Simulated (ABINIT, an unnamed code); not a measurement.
# Mo (Im-3m): electron-phonon coupling

Wanted: the coupling constant λ of Mo (Im-3m) at ambient pressure.

Calculated with ABINIT 10.8.3; DFT PBE, scalar-relativistic, plane waves, PseudoDojo norm-conserving pseudopotentials.

This is a report of a sequence of runs, with most program output left out.

## (1) The structure

Symmetry: Im-3m, No. 229, cubic system. Conventional cell: a = 3.147 Å, b = 3.147 Å, c = 3.147 Å, α = 90.00°, β = 90.00°, γ = 90.00°. Nearest to Mo lie 8 Mo at 2.73 Å.

## (2) A probe with smearing

A first run with smearing and empty bands tells whether the crystal has a gap, which decides between fixed occupations and smearing later on.

probe.abi reads:

```
# ground state
tolvrs 1.0d-08
prtden 1
prtwf 1

# basis, mesh and filling
ecut 36.0
ngkpt 8 8 8
nshiftk 1
shiftk 0.0 0.0 0.0
istwfk *1
occopt 7
tsmear 0.005
nband 13
nstep 100
diemac 9.0
prtebands 0
prtgsr 0

# cell and atoms
acell 5.149947249 5.149947249 5.149947249
rprim 
    -0.5773502692 0.5773502692 0.5773502692
    0.5773502692 -0.5773502692 0.5773502692
    0.5773502692 0.5773502692 -0.5773502692
ntypat 1
znucl 42
natom 1
typat 1
xred 
    0.0 0.0 0.0
pp_dirpath "./pseudo"
pseudos "Mo.upf"
```

On the command line:

```
$ OMP_NUM_THREADS=1 mpirun -n 16 abinit probe.abi > probe.log
```

Run time: 2.2 s. Hardware: 16 MPI ranks of Arm Neoverse V2, shared host.

Read from the output:

```yaml
volume_per_atom: 15.58 Å³
pressure: 3.776 GPa
gap_on_the_k_mesh: 0 eV
```

No gap opens on this mesh, so smearing is kept; the printed pressure holds the stress of the finite basis too.

## (3) Relaxation

The harmonic expansion needs vanishing forces, and a free crystal bears no stress, so cell and atoms are brought to rest. Stress is more sensitive to the basis than forces are: the last 3 Ha under the cutoff are smoothed with ecutsm, and the cutoff is raised above that of the later runs.

relax.abi reads:

```
# relaxation
ionmov 2
optcell 2
dilatmx 1.08
ntime 40
tolmxf 1.0d-05
tolvrs 1.0d-14
prtwf 0
prtden 0
chksymtnons 0

# basis, mesh and filling
ecut 44.0
ecutsm 3.0
ngkpt 12 12 12
nshiftk 1
shiftk 0.0 0.0 0.0
istwfk *1
occopt 7
tsmear 0.01
nband 13
nstep 100
diemac 1000000.0
prtebands 0
prtgsr 0

# cell and atoms
acell 5.149947249 5.149947249 5.149947249
rprim 
    -0.5773502692 0.5773502692 0.5773502692
    0.5773502692 -0.5773502692 0.5773502692
    0.5773502692 0.5773502692 -0.5773502692
ntypat 1
znucl 42
natom 1
typat 1
xred 
    0.0 0.0 0.0
pp_dirpath "./pseudo"
pseudos "Mo.upf"
```

On the command line:

```
$ OMP_NUM_THREADS=1 mpirun -n 16 abinit relax.abi > relax.log
```

The job ended after 11 s (16 MPI ranks; 3 min of CPU time).

Step by step:

```csv
step,energy less that of the first step (eV),largest force (eV/Å),volume (Å³)
1,0.0000,0.0000,15.58
2,-0.0024,0.0000,15.76
3,-0.0025,0.0000,15.80
4,-0.0025,0.0000,15.80
```

```csv
"conventional cell, symmetrised",before,after,change
a (Å),3.147,3.161,+0.5 %
b (Å),3.147,3.161,+0.5 %
c (Å),3.147,3.161,+0.5 %
volume (Å³/atom),15.58,15.80,+1.4 %
```

Final coordinates:

```xyz
1
Lattice="-1.5807 1.5807 1.5807 1.5807 -1.5807 1.5807 1.5807 1.5807 -1.5807" Properties=species:S:1:pos:R:3 pbc="T T T"
Mo    0.0000    0.0000    0.0000
```

Numbers from this step:

```
volume per atom : 15.80 Å³
pressure        : 3.68e-5 GPa
```

The volume changes by +1.4 % in this run and stands +1.4 % from the first cell.

## (4) Ground state

The response is built on these wavefunctions, so the potential is converged far more tightly than an energy would need. Smearing stays on, as the first look found no gap above 0.3 eV.

gs.abi reads:

```
# ground state
tolvrs 1.0d-16
prtden 1
prtwf 1

# basis, mesh and filling
ecut 36.0
ngkpt 12 12 12
nshiftk 1
shiftk 0.0 0.0 0.0
istwfk *1
occopt 7
tsmear 0.01
nband 13
nstep 100
diemac 1000000.0
prtebands 0
prtgsr 0

# cell and atoms
acell 5.173722897 5.173722897 5.173722897
rprim 
    -0.5773502692 0.5773502692 0.5773502692
    0.5773502692 -0.5773502692 0.5773502692
    0.5773502692 0.5773502692 -0.5773502692
ntypat 1
znucl 42
natom 1
typat 1
xred 
    0.0 0.0 0.0
pp_dirpath "./pseudo"
pseudos "Mo.upf"
```

On the command line:

```
$ OMP_NUM_THREADS=1 mpirun -n 16 abinit gs.abi > gs.log
```

Run time: 3.5 s. Hardware: 16 MPI ranks.

This step gave:

- pressure: -0.5684 GPa

The cell stands at -0.57 GPa: the relaxation ran with a smoothed and higher cutoff, and the difference is a stress of the finite basis.

## (5) Zone-centre response

At q = 0 one unit cell holds all displacements. The response is solved for single atoms along the cell's directions, and symmetry skips those that follow from others. The crystal is treated as a metal, which screens a static field, so no field response is asked.

dfpt_gamma.abi reads:

```

# common to the responses
getwfk_filepath "gso_WFK"
kptopt 2
nqpt 1
qpt 0.0 0.0 0.0
asr 0
chneut 0

# displacements
rfphon 1
rfatpol 1 1
rfdir 1 1 1
tolvrs 1.0d-10
prtwf 0
prtpot 1

# basis, mesh and filling
ecut 36.0
ngkpt 12 12 12
nshiftk 1
shiftk 0.0 0.0 0.0
istwfk *1
occopt 7
tsmear 0.01
nband 13
nstep 100
diemac 1000000.0
prtebands 0
prtgsr 0

# cell and atoms
acell 5.173722897 5.173722897 5.173722897
rprim 
    -0.5773502692 0.5773502692 0.5773502692
    0.5773502692 -0.5773502692 0.5773502692
    0.5773502692 0.5773502692 -0.5773502692
ntypat 1
znucl 42
natom 1
typat 1
xred 
    0.0 0.0 0.0
pp_dirpath "./pseudo"
pseudos "Mo.upf"
```

On the command line:

```
$ OMP_NUM_THREADS=1 mpirun -n 16 abinit dfpt_gamma.abi > dfpt_gamma.log
```

Elapsed: 5.4 s, on 16 MPI ranks; 84 s of CPU time.

With one atom there are acoustic modes alone, which should vanish; they come out at 1.35 cm⁻¹ in size, the error that the sum rule removes later.

## (6) Linear response on the mesh

Linear response treats each wavevector of the 6×6×6 mesh in the unit cell; the first-order potentials are kept for the electron-phonon matrix elements.

dfpt_q.abi reads:

```
ndtset 15

# wavevectors
qpt1 0.1666666667 0.0 0.0
qpt2 0.3333333333 0.0 0.0
qpt3 0.5 0.0 0.0
qpt4 0.1666666667 0.1666666667 0.0
qpt5 0.3333333333 0.1666666667 0.0
qpt6 0.3333333333 0.3333333333 0.0
qpt7 0.1666666667 0.1666666667 0.1666666667
qpt8 0.3333333333 0.1666666667 0.1666666667
qpt9 -0.1666666667 0.1666666667 0.1666666667
qpt10 -0.3333333333 0.3333333333 0.1666666667
qpt11 0.5 0.5 0.1666666667
qpt12 -0.3333333333 0.5 0.1666666667
qpt13 -0.3333333333 0.3333333333 0.3333333333
qpt14 0.5 0.5 0.3333333333
qpt15 0.5 0.5 0.5

# displacements
getwfk_filepath "gso_WFK"
getwfq_filepath "gso_WFK"
kptopt 3
nqpt 1
rfphon 1
rfatpol 1 1
rfdir 1 1 1
tolvrs 1.0d-10
prtwf 0
prtpot 1

# basis, mesh and filling
ecut 36.0
ngkpt 12 12 12
nshiftk 1
shiftk 0.0 0.0 0.0
istwfk *1
occopt 7
tsmear 0.01
nband 13
nstep 100
diemac 1000000.0
prtebands 0
prtgsr 0

# cell and atoms
acell 5.173722897 5.173722897 5.173722897
rprim 
    -0.5773502692 0.5773502692 0.5773502692
    0.5773502692 -0.5773502692 0.5773502692
    0.5773502692 0.5773502692 -0.5773502692
ntypat 1
znucl 42
natom 1
typat 1
xred 
    0.0 0.0 0.0
pp_dirpath "./pseudo"
pseudos "Mo.upf"
```

On the command line:

```
$ OMP_NUM_THREADS=1 mpirun -n 16 abinit dfpt_q.abi > dfpt_q.log
```

It took 18 min on 16 MPI ranks; 4.8 h of CPU time.

Numbers from this step:

* lowest mode on the q mesh (acoustic ones at the zone centre apart): 76.4 cm⁻¹

Frequencies (cm⁻¹) before the sum rule at the irreducible wavevectors but Γ, which is solved apart; negative means imaginary. Frequencies by wavevector:

```csv
q (fractions),star,mode 1,mode 2,mode 3
0.1667 0 0,12,76.4,93.84,145.5
0.3333 0 0,12,144.5,164,228.9
0.5 0 0,6,149.5,198.3,263.3
0.1667 0.1667 0,24,141.7,144.2,210.9
0.3333 0.1667 0,48,178.5,197.5,241.7
0.3333 0.3333 0,8,209.2,226.4,226.4
0.1667 0.1667 0.1667,8,190.8,190.8,225.4
0.3333 0.1667 0.1667,12,201.2,214.7,232.1
-0.1667 0.1667 0.1667,6,107.8,107.8,203.6
-0.3333 0.3333 0.1667,24,157.5,166.9,241.6
0.5 0.5 0.1667,12,163,217.2,249.7
-0.3333 0.5 0.1667,24,188.1,204.8,246.2
-0.3333 0.3333 0.3333,6,181.8,181.8,257.1
0.5 0.5 0.3333,12,183.9,212.5,224.9
0.5 0.5 0.5,1,189.6,189.6,189.6
```

## (7) Dispersion

anaddb transforms the dynamical matrices to force constants and back along the path; points of the mesh come back as solved, but for the sum rule and, in polar crystals, the LO-TO term at Γ; the rest is interpolation.

anaddb.abi reads:

```
ddb_filepath "all_DDB"
output_file "anaddb.abo"
outdata_prefix "anaddb"
ifcflag 1
ngqpt 6 6 6
nqshft 1
q1shft 0.0 0.0 0.0
asr 1
chneut 0
dipdip 0
dipquad 0
quadquad 0
enunit 0
eivec 0
nph1l 62
qph1l 
    0.0 0.0 0.0 1.0
    0.05 -0.05 0.05 1.0
    0.1 -0.1 0.1 1.0
    0.15 -0.15 0.15 1.0
    0.2 -0.2 0.2 1.0
    0.25 -0.25 0.25 1.0
    0.3 -0.3 0.3 1.0
    0.35 -0.35 0.35 1.0
    0.4 -0.4 0.4 1.0
    0.45 -0.45 0.45 1.0
    0.5 -0.5 0.5 1.0
    0.45 -0.45 0.5 1.0
    0.4 -0.4 0.5 1.0
    0.35 -0.35 0.5 1.0
    0.3 -0.3 0.5 1.0
    0.25 -0.25 0.5 1.0
    0.2 -0.2 0.5 1.0
    0.15 -0.15 0.5 1.0
    0.1 -0.1 0.5 1.0
    0.05 -0.05 0.5 1.0
    0.0 0.0 0.5 1.0
    0.0 0.0 0.45 1.0
    0.0 0.0 0.4 1.0
    0.0 0.0 0.35 1.0
    0.0 0.0 0.3 1.0
    0.0 0.0 0.25 1.0
    0.0 0.0 0.2 1.0
    0.0 0.0 0.15 1.0
    0.0 0.0 0.1 1.0
    0.0 0.0 0.05 1.0
    0.0 0.0 0.0 1.0
    0.025 0.025 0.025 1.0
    0.05 0.05 0.05 1.0
    0.075 0.075 0.075 1.0
    0.1 0.1 0.1 1.0
    0.125 0.125 0.125 1.0
    0.15 0.15 0.15 1.0
    0.175 0.175 0.175 1.0
    0.2 0.2 0.2 1.0
    0.225 0.225 0.225 1.0
    0.25 0.25 0.25 1.0
    0.275 0.175 0.275 1.0
    0.3 0.1 0.3 1.0
    0.325 0.025 0.325 1.0
    0.35 -0.05 0.35 1.0
    0.375 -0.125 0.375 1.0
    0.4 -0.2 0.4 1.0
    0.425 -0.275 0.425 1.0
    0.45 -0.35 0.45 1.0
    0.475 -0.425 0.475 1.0
    0.5 -0.5 0.5 1.0
    0.25 0.25 0.25 1.0
    0.225 0.225 0.275 1.0
    0.2 0.2 0.3 1.0
    0.175 0.175 0.325 1.0
    0.15 0.15 0.35 1.0
    0.125 0.125 0.375 1.0
    0.1 0.1 0.4 1.0
    0.075 0.075 0.425 1.0
    0.05 0.05 0.45 1.0
    0.025 0.025 0.475 1.0
    0.0 0.0 0.5 1.0
```

mrgddb.in reads:

```
all_DDB
merged
16
dfpt_gammao_DDB
dfpt_qo_DS1_DDB
dfpt_qo_DS2_DDB
dfpt_qo_DS3_DDB
dfpt_qo_DS4_DDB
dfpt_qo_DS5_DDB
dfpt_qo_DS6_DDB
dfpt_qo_DS7_DDB
dfpt_qo_DS8_DDB
dfpt_qo_DS9_DDB
dfpt_qo_DS10_DDB
dfpt_qo_DS11_DDB
dfpt_qo_DS12_DDB
dfpt_qo_DS13_DDB
dfpt_qo_DS14_DDB
dfpt_qo_DS15_DDB
```

On the command line:

```
$ mrgddb < mrgddb.in > mrgddb.log
$ OMP_NUM_THREADS=1 anaddb anaddb.abi > anaddb.log
```

Elapsed: 0.56 s, on 1 thread.

Read from the output:

| Property | Result |
| --- | --- |
| lowest frequency on the path | 0 cm⁻¹ |

Anaddb. Phonon branches along the path, in cm⁻¹:

```csv
point,branch 1,branch 2,branch 3
Γ,0,0,0
halfway,158,158,239
H,190,190,190
halfway,175,228,234
N,150,198,263
halfway,121,132,195
Γ,0,0,0
halfway,157,157,211
P,217,217,217
halfway,209,225,225
H,190,190,190
jump to P,217,217,217
halfway,199,203,240
N,150,198,263
```

All branches are real along the path.

## (8) Sums over the zone

Sums over the zone need many more wavevectors than were solved, so the interpolation is sampled on a dense mesh.

anaddb.abi reads:

```
ddb_filepath "all_DDB"
output_file "anaddb.abo"
outdata_prefix "anaddb"
ifcflag 1
ngqpt 6 6 6
nqshft 1
q1shft 0.0 0.0 0.0
asr 1
chneut 0
dipdip 0
dipquad 0
quadquad 0
prtdos 2
ng2qpt 20 20 20
dosdeltae 4.5563e-06
ntemper 11
temperinc 100.0
tempermin 0.0
```

On the command line:

```
$ OMP_NUM_THREADS=1 anaddb anaddb.abi > anaddb.log
```

It took 0.69 s on 1 thread.

Numbers from this step:

```
share of modes beyond 3i cm⁻¹ on the dense interpolated mesh : 0
zero-point energy per atom                                   : 35.65 meV
heat capacity at 300 K                                       : 23.19 J/(mol atoms K)
vibrational entropy at 300 K                                 : 28.73 J/(mol atoms K)
```

Tetrahedra. Phonon density of states against wavenumber; read off at these points:

```csv
wavenumber (cm⁻¹),phonon density of states (1/cm⁻¹/cell)
0.0,0
10.0,3.0e-5
20.0,1.3e-4
30.0,3.4e-4
40.0,6.1e-4
50.0,8.4e-4
60.0,0.00113
70.0,0.00147
80.0,0.00188
90.0,0.00239
100.0,0.00301
110.0,0.00378
120.0,0.00482
130.0,0.00622
140.0,0.00836
150.0,0.0135
160.0,0.0205
170.0,0.0218
180.0,0.0246
190.0,0.0314
198.0,0.0376
200.0,0.0359
210.0,0.0220
220.0,0.0195
230.0,0.0293
240.0,0.0255
250.0,0.0280
260.0,0.00328
270.0,0
```

Harmonic thermodynamic functions per atom, summed over the density of states scaled to three modes an atom; melting is ignored. Thermodynamic functions:

```csv
T (K),F_vib (meV/atom),S (J/mol-atom/K),C_V (J/mol-atom/K)
0,35.65,0,0
50,35.49,1.249,3.903
100,33.43,7.203,13.78
200,19.2,19.67,21.23
300,-6.13,28.73,23.19
400,-39.57,35.51,23.94
500,-79.27,40.9,24.29
600,-124,45.35,24.49
700,-173,49.13,24.61
800,-225.7,52.42,24.69
900,-281.6,55.33,24.74
1000,-340.3,57.94,24.78
```

At 300 K the heat capacity has reached 93 % of the Dulong-Petit value.

## (9) Levels on a dense mesh

The coupling is a sum over pairs of states at the Fermi level and needs a much denser mesh than the density does.

nscf.abi reads:

```
# bands on a dense mesh
iscf -2
getden_filepath "gso_DEN"
tolwfr 1.0d-16
nbdbuf 2
prtwf 1

# basis, mesh and filling
ecut 36.0
ngkpt 24 24 24
nshiftk 1
shiftk 0.0 0.0 0.0
istwfk *1
occopt 7
tsmear 0.01
nband 13
nstep 100
diemac 1000000.0
prtebands 0
prtgsr 0

# cell and atoms
acell 5.173722897 5.173722897 5.173722897
rprim 
    -0.5773502692 0.5773502692 0.5773502692
    0.5773502692 -0.5773502692 0.5773502692
    0.5773502692 0.5773502692 -0.5773502692
ntypat 1
znucl 42
natom 1
typat 1
xred 
    0.0 0.0 0.0
pp_dirpath "./pseudo"
pseudos "Mo.upf"
```

On the command line:

```
$ OMP_NUM_THREADS=1 mpirun -n 16 abinit nscf.abi > nscf.log
```

Elapsed: 8.7 s, on 16 MPI ranks.

## (10) Electron-phonon sums

The double-delta sum over the Fermi surface is done by tetrahedra, which need no width.

eph.abi reads:

```
# electron-phonon driver
optdriver 7
eph_task 1
getwfk_filepath "nscfo_WFK"
getddb_filepath "all_DDB"
getdvdb_filepath "all_DVDB"
ddb_ngqpt 6 6 6
eph_intmeth 2
eph_fsewin 0.15
symdynmat 0
dipdip 0
dipquad 0
quadquad 0
ph_ngqpt 18 18 18
ph_nqshift 1
ph_qshift 0.0 0.0 0.0
ph_intmeth 1
ph_smear 3.0 meV
ph_ndivsm 8
ph_nqpath 6
ph_qpath 
    0.0 0.0 0.0
    0.5 -0.5 0.5
    0.0 0.0 0.5
    0.0 0.0 0.0
    0.25 0.25 0.25
    0.5 -0.5 0.5
prtphdos 0

# basis, mesh and filling
ecut 36.0
ngkpt 24 24 24
nshiftk 1
shiftk 0.0 0.0 0.0
istwfk *1
occopt 7
tsmear 0.01
nband 13
nstep 100
diemac 1000000.0
prtebands 0
prtgsr 0

# cell and atoms
acell 5.173722897 5.173722897 5.173722897
rprim 
    -0.5773502692 0.5773502692 0.5773502692
    0.5773502692 -0.5773502692 0.5773502692
    0.5773502692 0.5773502692 -0.5773502692
ntypat 1
znucl 42
natom 1
typat 1
xred 
    0.0 0.0 0.0
pp_dirpath "./pseudo"
pseudos "Mo.upf"
```

On the command line:

```
$ mrgdv merge all_DVDB dfpt_gammao_POT1 dfpt_qo_DS10_POT1 dfpt_qo_DS10_POT3 dfpt_qo_DS11_POT1 dfpt_qo_DS11_POT3 dfpt_qo_DS12_POT1 dfpt_qo_DS12_POT2 dfpt_qo_DS12_POT3 dfpt_qo_DS13_POT1 dfpt_qo_DS14_POT1 dfpt_qo_DS14_POT3 dfpt_qo_DS15_POT1 dfpt_qo_DS1_POT1 dfpt_qo_DS1_POT2 dfpt_qo_DS2_POT1 dfpt_qo_DS2_POT2 dfpt_qo_DS3_POT1 dfpt_qo_DS3_POT2 dfpt_qo_DS4_POT1 dfpt_qo_DS4_POT3 dfpt_qo_DS5_POT1 dfpt_qo_DS5_POT2 dfpt_qo_DS5_POT3 dfpt_qo_DS6_POT1 dfpt_qo_DS6_POT3 dfpt_qo_DS7_POT1 dfpt_qo_DS8_POT1 dfpt_qo_DS8_POT2 dfpt_qo_DS9_POT1
$ OMP_NUM_THREADS=1 mpirun -n 16 abinit eph.abi > eph.log
```

Elapsed: 40 s, on 16 MPI ranks; 11 min of CPU time.

Read from the output:

```yaml
electron_phonon_coupling_constant: 0.3966
density_of_states_at_the_fermi_level: 0.5974 states/eV/cell
logarithmic_mean_frequency_weighted_by_the_coupling: 265.9 K
```

Couplings of single modes at the solved wavevectors; frequencies and widths converted from Hartree. Mode couplings, the first 40 of 45 rows:

```csv
q (fractions),mode,frequency (cm⁻¹),lambda,linewidth (GHz)
0.1667 0 0,1,76.4,0.0894,3.64
0.1667 0 0,2,93.8,0.1198,7.36
0.1667 0 0,3,145.5,0.1358,20.06
0.3333 0 0,1,144.5,0.0566,8.24
0.3333 0 0,2,164,0.0522,9.8
0.3333 0 0,3,228.9,0.2547,93.08
0.5 0 0,1,149.5,0.3134,48.86
0.5 0 0,2,198.3,0.0349,9.57
0.5 0 0,3,263.3,0.3356,162.2
0.1667 0.1667 0,1,141.7,0.0817,11.44
0.1667 0.1667 0,2,144.1,0.1628,23.6
0.1667 0.1667 0,3,210.9,0.0639,19.81
0.3333 0.1667 0,1,178.5,0.1259,27.98
0.3333 0.1667 0,2,197.5,0.0586,15.93
0.3333 0.1667 0,3,241.7,0.0792,32.28
0.3333 0.3333 0,1,209.2,0.0601,18.35
0.3333 0.3333 0,2,226.4,0.0292,10.45
0.3333 0.3333 0,3,226.4,0.0364,13.02
0.1667 0.1667 0.1667,1,190.8,0.0255,6.47
0.1667 0.1667 0.1667,2,190.8,0.0265,6.72
0.1667 0.1667 0.1667,3,225.4,0.0495,17.56
0.3333 0.1667 0.1667,1,201.2,0.0951,26.87
0.3333 0.1667 0.1667,2,214.7,0.0295,9.48
0.3333 0.1667 0.1667,3,232.1,0.0866,32.52
-0.1667 0.1667 0.1667,1,107.8,0.0917,7.44
-0.1667 0.1667 0.1667,2,107.8,0.0917,7.44
-0.1667 0.1667 0.1667,3,203.6,0.0216,6.26
-0.3333 0.3333 0.1667,1,157.5,0.1629,28.18
-0.3333 0.3333 0.1667,2,166.9,0.242,47.04
-0.3333 0.3333 0.1667,3,241.5,0.1385,56.36
0.5 0.5 0.1667,1,163,0.4009,74.29
0.5 0.5 0.1667,2,217.2,0.0468,15.38
0.5 0.5 0.1667,3,249.7,0.1166,50.74
-0.3333 0.5 0.1667,1,188.1,0.2375,58.63
-0.3333 0.5 0.1667,2,204.7,0.0927,27.11
-0.3333 0.5 0.1667,3,246.2,0.0623,26.33
-0.3333 0.3333 0.3333,1,181.8,0.3197,73.69
-0.3333 0.3333 0.3333,2,181.8,0.3197,73.69
-0.3333 0.3333 0.3333,3,257.1,0.0889,41.01
0.5 0.5 0.3333,1,183.9,0.4553,107.4
```

ω_log is not in the output file: it is worked out here from the mode couplings with the weights of the stars. The run also writes an interpolated α²F; it is smeared by 3 meV, which distorts soft spectra, and is not used here.

λ sums to 0.40 on the q mesh, where the acoustic modes at Γ count as zero; the strongest single coupling, 0.46, is that of mode 1 at q = (0.5 0.5 0.3333) (the Gaussian sums give totals of 0.46 and 0.53).

## (11) Electron-phonon sums

The same sum with Gaussians of 0.14 eV shows how far λ hangs on the way of summing.

eph.abi: that of step 10 with these lines changed.

```diff
@@ -7,3 +7,4 @@
 ddb_ngqpt 6 6 6
-eph_intmeth 2
+eph_intmeth 1
+eph_fsmear 0.005
 eph_fsewin 0.15
```

On the command line:

```
$ OMP_NUM_THREADS=1 mpirun -n 16 abinit eph.abi > eph.log
```

Run time: 1.9 min. Hardware: 16 MPI ranks; 31 min of CPU time.

Numbers from this step:

- electron-phonon coupling constant: 0.4617
- logarithmic mean frequency weighted by the coupling: 266.4 K

Couplings of single modes at the solved wavevectors; frequencies and widths converted from Hartree. Mode couplings, the first 40 of 45 rows:

```csv
q (fractions),mode,frequency (cm⁻¹),lambda,linewidth (GHz)
0.1667 0 0,1,76.4,0.0865,3.52
0.1667 0 0,2,93.8,0.087,5.34
0.1667 0 0,3,145.5,0.09,13.3
0.3333 0 0,1,144.5,0.0908,13.22
0.3333 0 0,2,164,0.048,9
0.3333 0 0,3,228.9,0.2252,82.3
0.5 0 0,1,149.5,0.6534,101.9
0.5 0 0,2,198.3,0.0619,16.96
0.5 0 0,3,263.3,0.1375,66.47
0.1667 0.1667 0,1,141.7,0.0872,12.21
0.1667 0.1667 0,2,144.1,0.1849,26.8
0.1667 0.1667 0,3,210.9,0.0725,22.47
0.3333 0.1667 0,1,178.5,0.1503,33.39
0.3333 0.1667 0,2,197.5,0.061,16.59
0.3333 0.1667 0,3,241.7,0.079,32.18
0.3333 0.3333 0,1,209.2,0.0506,15.45
0.3333 0.3333 0,2,226.4,0.1003,35.87
0.3333 0.3333 0,3,226.4,0.1003,35.87
0.1667 0.1667 0.1667,1,190.8,0.0474,12.05
0.1667 0.1667 0.1667,2,190.8,0.0474,12.05
0.1667 0.1667 0.1667,3,225.4,0.079,28
0.3333 0.1667 0.1667,1,201.2,0.1062,30
0.3333 0.1667 0.1667,2,214.7,0.0543,17.47
0.3333 0.1667 0.1667,3,232.1,0.1195,44.88
-0.1667 0.1667 0.1667,1,107.8,0.0851,6.9
-0.1667 0.1667 0.1667,2,107.8,0.0851,6.9
-0.1667 0.1667 0.1667,3,203.6,0.0446,12.89
-0.3333 0.3333 0.1667,1,157.5,0.1864,32.24
-0.3333 0.3333 0.1667,2,166.9,0.2784,54.11
-0.3333 0.3333 0.1667,3,241.5,0.1582,64.4
0.5 0.5 0.1667,1,163,0.476,88.22
0.5 0.5 0.1667,2,217.2,0.0597,19.63
0.5 0.5 0.1667,3,249.7,0.1189,51.71
-0.3333 0.5 0.1667,1,188.1,0.285,70.37
-0.3333 0.5 0.1667,2,204.7,0.1194,34.92
-0.3333 0.5 0.1667,3,246.2,0.0912,38.53
-0.3333 0.3333 0.3333,1,181.8,0.3696,85.2
-0.3333 0.3333 0.3333,2,181.8,0.3696,85.2
-0.3333 0.3333 0.3333,3,257.1,0.1834,84.58
0.5 0.5 0.3333,1,183.9,0.4822,113.7
```

ω_log is not in the output file: it is worked out here from the mode couplings with the weights of the stars. The run also writes an interpolated α²F; it is smeared by 3 meV, which distorts soft spectra, and is not used here.

λ sums to 0.46 on the q mesh, where the acoustic modes at Γ count as zero, against 0.40 by tetrahedra; the strongest single coupling, 0.75, is that of mode 1 at q = (0.5 0.5 0.5).

(Continued in part 2 of 2.)

[Host names and launcher messages were left out of these logs when they were recorded.]

[Logs are printed without paths, hosts, clocks, repeated set-up lines and the standing remarks that a program may print on its own settings, such as how far it seeks lower states.]

[Hosts, paths, dates, database ids (printed as entryN), source tags and the programs' standing remarks are cut or masked in the printed files.]
